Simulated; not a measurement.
**What do other settings change for P-1 (COD entry) HgC4F6, size series (44 atoms)?**

The cell holds 44 atoms: 4 Hg, 16 C and 24 F. Its edges and angles: a = 9.912 Å, b = 11.466 Å, c = 6.394 Å, α = 104.6°, β = 109.3°, γ = 107.2°. It derives from HgC4F6 (P-1, COD entry), repeated 2×2×1. P-1 (COD entry) HgC4F6 (cell 4.956, 5.733, 6.394, 104.6, 109.3, 107.2), 2 x 2 x 1 conventional cells; ideal positions.

Geometry: as built.

Reference run: Kohn-Sham DFT, PBE, PAW (set soft_2), plane waves, cutoff 420 eV, k-mesh 2×1×3, fermi-dirac smearing of 0.025 eV.

| Property | Result |
| --- | --- |
| r.m.s. force component | 0.6012 eV/Å |
| pressure | 8.059 GPa |
| gap (highest filled to lowest empty level) | 3.611 eV |
| SCF cycles | 8 |
| time | 17 s on 4 threads of Arm Neoverse V2, shared host |

Variants, in no order:
A. cutoff 500 eV
B. functional BLYP
C. cutoff 250 eV
D. dispersion D4

Q: Order the variants from the smallest to the largest r.m.s. change of the forces.

A, D, B, C.

```tsv
variant	Δ force, r.m.s. (meV/Å)	share of r.m.s. force (%)
A. cutoff 500 eV	1.63	0.271
D. dispersion D4	4.08	0.679
B. functional BLYP	210	34.9
C. cutoff 250 eV	359	59.7
```

The cell is under 6 Å thick along one periodic direction, so every atom has periodic images of itself close by, which move with it and show among its neighbours and in g(r).

[Logs are printed without paths, hosts, clocks, repeated set-up lines and the standing remarks that a program may print on its own settings, such as how far it seeks lower states.]

[Hosts, paths, dates, database ids (printed as entryN), source tags and the programs' standing remarks are cut or masked in the printed files.]
